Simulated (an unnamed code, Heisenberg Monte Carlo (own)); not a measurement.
# From J_ij to an ordering temperature, by hand: KRuF6

Given the computed couplings of KRuF6, work out by hand what they imply, and check the program's own numbers.

Method: PBEsol; plane-wave spin-polarised DFT, collinear, default PAW files, exchange couplings from one run's states, in the unnamed code.

In doubt: couplings from runs with rigid moments are approximate, which bears on exchange couplings and what follows from them.

### Step 1. The starting structure

It takes space group R-3m (No. 166, trigonal). Conventional cell: a = 7.486 Å, b = 7.486 Å, c = 7.302 Å, α = 90.00°, β = 90.00°, γ = 120.00°. K has 12 F at 2.81 to 2.96 Å nearest. Nearest to Ru lie 6 F at 1.87 Å. Nearest to F lie 1 Ru at 1.87 Å and 2 K at 2.81 to 2.96 Å. Farther neighbours and most contacts between anions are not listed.

### Step 2. Given

The input, input.yaml:

```yaml
crystal:
  lattice:
    - [7.4862198488, 4.3221710448, 4.8679808618]
    - [0.0, 4.3221710448, 4.8679808618]
    - [3.7431099244, -2.1610855225, 4.8679808618]
  atoms:
    - { symbol: K, position: [0.75, 0.5, 0.5] }
    - { symbol: K, position: [0.25, 0.5, 0.5] }
    - { symbol: Ru, position: [0.0, 0.0, 0.0], spin: 1.5 }
    - { symbol: Ru, position: [0.5, 0.0, 0.0], spin: -1.5 }
    - { symbol: F, position: [0.540461635, 0.2682843, 0.91907673] }
    - { symbol: F, position: [0.040461635, 0.2682843, 0.91907673] }
    - { symbol: F, position: [0.540461635, 0.91907673, 0.2682843] }
    - { symbol: F, position: [0.040461635, 0.91907673, 0.2682843] }
    - { symbol: F, position: [0.959538365, 0.08092327, 0.7317157] }
    - { symbol: F, position: [0.459538365, 0.08092327, 0.7317157] }
    - { symbol: F, position: [0.959538365, 0.7317157, 0.08092327] }
    - { symbol: F, position: [0.459538365, 0.7317157, 0.08092327] }
    - { symbol: F, position: [0.308745935, 0.7317157, 0.7317157] }
    - { symbol: F, position: [0.808745935, 0.7317157, 0.7317157] }
    - { symbol: F, position: [0.191254065, 0.2682843, 0.2682843] }
    - { symbol: F, position: [0.691254065, 0.2682843, 0.2682843] }
magnetization:
  spin_polarized: true
kpoints:
  mp_grid: { grid: [3, 6, 6] }
  band_path:
    path:
      - [0.0, 0.0, 0.0]
      - [0.5, 0.5, 0.5]
      - [0.5, 0.2980544315, 0.7019455685]
      - [-0.096108863, -0.2980544315, 0.5]
      - [0.5, 0.0, 0.5]
      - [0.0, 0.0, 0.0]
      - [0.0, -0.3990272157, 0.3990272158]
    npoints: 11
hamiltonian:
  xc: pbesol
scf:
  occupations: { method: fermi_dirac, width: 0.02 }
  lower_state_search: "off"
output:
  write_bands: true
  eigenstates:
    nscf_kmesh: { grid: [3, 6, 6] }
    top_band: c134
    exchange_couplings: { magnetic: [{ species: Ru }] }
checkpoint:
  read: ground.run
```

Command:

```console
$ dft run input.yaml --threads 4 --pin off --max-ram 8192MiB --backend cpu --events-out ev --progress --plain --runs-dir out
```

Numbers of over 12 decimals in the logs are rounded to 6 here.

The log of the run:

```text
[...]
k-point 0 ↑: bands = [... 63 lower, 1.0860, 2.4948, 2.5538, 2.5538, 3.9534, 4.0018, 4.0018, 6.2143, ... 14 higher]
  k-point 1 ↑: bands = [... 63 lower, 1.0438, 2.4996, 2.5536, 2.5609, 3.9557, 3.9912, 4.0093, 6.2303, ... 14 higher]
  k-point 2 ↑: bands = [... 63 lower, 0.9262, 2.5005, 2.5277, 2.5716, 3.9574, 3.9715, 4.0221, 6.2605, ... 14 higher]
  k-point 15 ↓: bands = [... 63 lower, 0.8814, 2.5089, 2.5573, 2.5756, 3.9576, 4.0001, 4.0033, 6.2898, ... 14 higher]
[key lines of the parts left out:]
SCF converged after 3 iterations
Magnetization: 0.0000 μB (67.0000 up, 67.0000 down)
Free energy (F): -24270.910826 eV
Fermi energy:    3.264027 eV
```

It took 2.3 min on 4 threads of AMD EPYC 9R14 (Zen 4), shared host; peak memory 2.1 GiB; 9.1 min of CPU time.

This run about the antiferromagnetic state, at constrained moments, gave the couplings below. The convention is E = −Σ J_ij e_i·e_j over ordered pairs of unit vectors, so every pair counts twice and J > 0 favours parallel moments. The Ru atoms that carry the moments see the same couplings, so one of them stands for all; s is +1 for neighbours whose moment is parallel in this state and −1 for opposed ones.

| distance (Å) | neighbours z | s | J (meV) |
| --- | --- | --- | --- |
| 4.96 | 6 | -1 | -0.606 |
| 6.51 | 6 | +1 | 0.00132 |

Shells beyond 6.51 Å are left out: from this cut on the running sum stays, over the next shells, within 2.5 % of the sum out to 10.7 Å, so closeness to the program's value is partly built in; the exercise shows the formula.

### Step 3. Mean-field temperature

Replace the neighbours of one spin by their thermal mean, ⟨e_j⟩ = s_j m ẑ. Since each pair enters the energy twice, the spin feels E = −h e_z with h = 2 J₀ m and J₀ = Σ z s J. A classical unit vector in this field has m = L(h/k_BT), and the Langevin function starts as L(x) ≈ x/3. A solution with m ≠ 0 first appears where 2 J₀/(3 k_BT) = 1.

| distance (Å) | z × s × J | term (meV) | running J₀ (meV) | 2 J₀/3k_B (K) |
| --- | --- | --- | --- | --- |
| 4.96 | 6 × (-1) × (-0.606) | 3.64 | 3.64 | 28.1 |
| 6.51 | 6 × (+1) × (0.00132) | 0.00792 | 3.64 | 28.2 |

With k_B = 0.08617 meV/K: T = 2 × 3.644 / (3 × 0.08617) = 28.2 K. The program, summing all shells, gives 28.2 K.

### Step 4. Energies of other orders

The energy of a collinear order is −Σ z s J a spin, with the signs s of that order. Summed by program over every pair out to 10.7 Å, against the free energies of self-consistent runs at a smearing of 0.02 eV (meV a magnetic atom, above «antiferro q=(1/2,1/2,1/2) +−»; q in fractions of the reciprocal vectors of the smallest cell):

| typed order | from the couplings | self-consistent | largest moment (μB) |
| --- | --- | --- | --- |
| antiferro q=(0,1/2,1/2) +− | 2.45 | 2.47 | 1.52 |
| antiferro q=(0,0,1/2) +− | 4.82 | 4.84 | 1.52 |
| ferro + | 7.33 | 7.41 | 1.53 |

### Step 5. Results

| Quantity | Value |
| --- | --- |
| J₀ from the table | 3.64 meV |
| mean-field temperature by hand | 28.2 K |
| mean-field temperature of the program | 28.2 K |

In words: The table gives J₀ = 3.64 meV and a mean-field temperature of 28.2 K, 0.043 % from the program's value. Summed by distance, the neighbours at 4.96 Å support the order most, with 3.64 meV. The couplings miss the energies of the other orders by up to 1 %; leaving out the last 1 Å of pairs moves the sums by under 0.01 meV. Fluctuations lower the estimate: 18.7 K by Tyablikov, 19.4 K by Monte Carlo (own code), smoothed heat-capacity peak and 21.1 K by its susceptibility peak, against 28.2 K in mean field.

**Limits.** In sibling runs with other settings (the kind of rotation and the Hubbard U; 6 of 6 at rigid moments) the mean-field temperature, where this order stays the lowest by its couplings, runs from 20.2 to 30.2 K. This exercise is set only for crystals whose listed pairs give the program's mean-field value within 4 %, so that agreement is no test of the method. Temperatures are for classical spins of fixed length. The cell is a computed entry of a database, at its computed volume; whether it is the phase that this substance takes at low temperature was not checked, so the results belong to this structure alone. The self-consistent state leaves out spin–orbit coupling, though moments sit on 4d or 5d atoms. The program's own search for lower states was off in the run that this rests on.

[Logs and program files are shortened in this print: banners, set-up blocks, solver, clock and traceback lines can be left out without a mark of their own.]

[Logs are printed without paths, hosts, clocks, repeated set-up lines and the standing remarks that a program may print on its own settings, such as how far it seeks lower states.]

[Hosts, paths, dates, database ids (printed as entryN), source tags and the programs' standing remarks are cut or masked in the printed files.]

[Where a cell is said to come from a database of computed structures, the database is the Materials Project.]
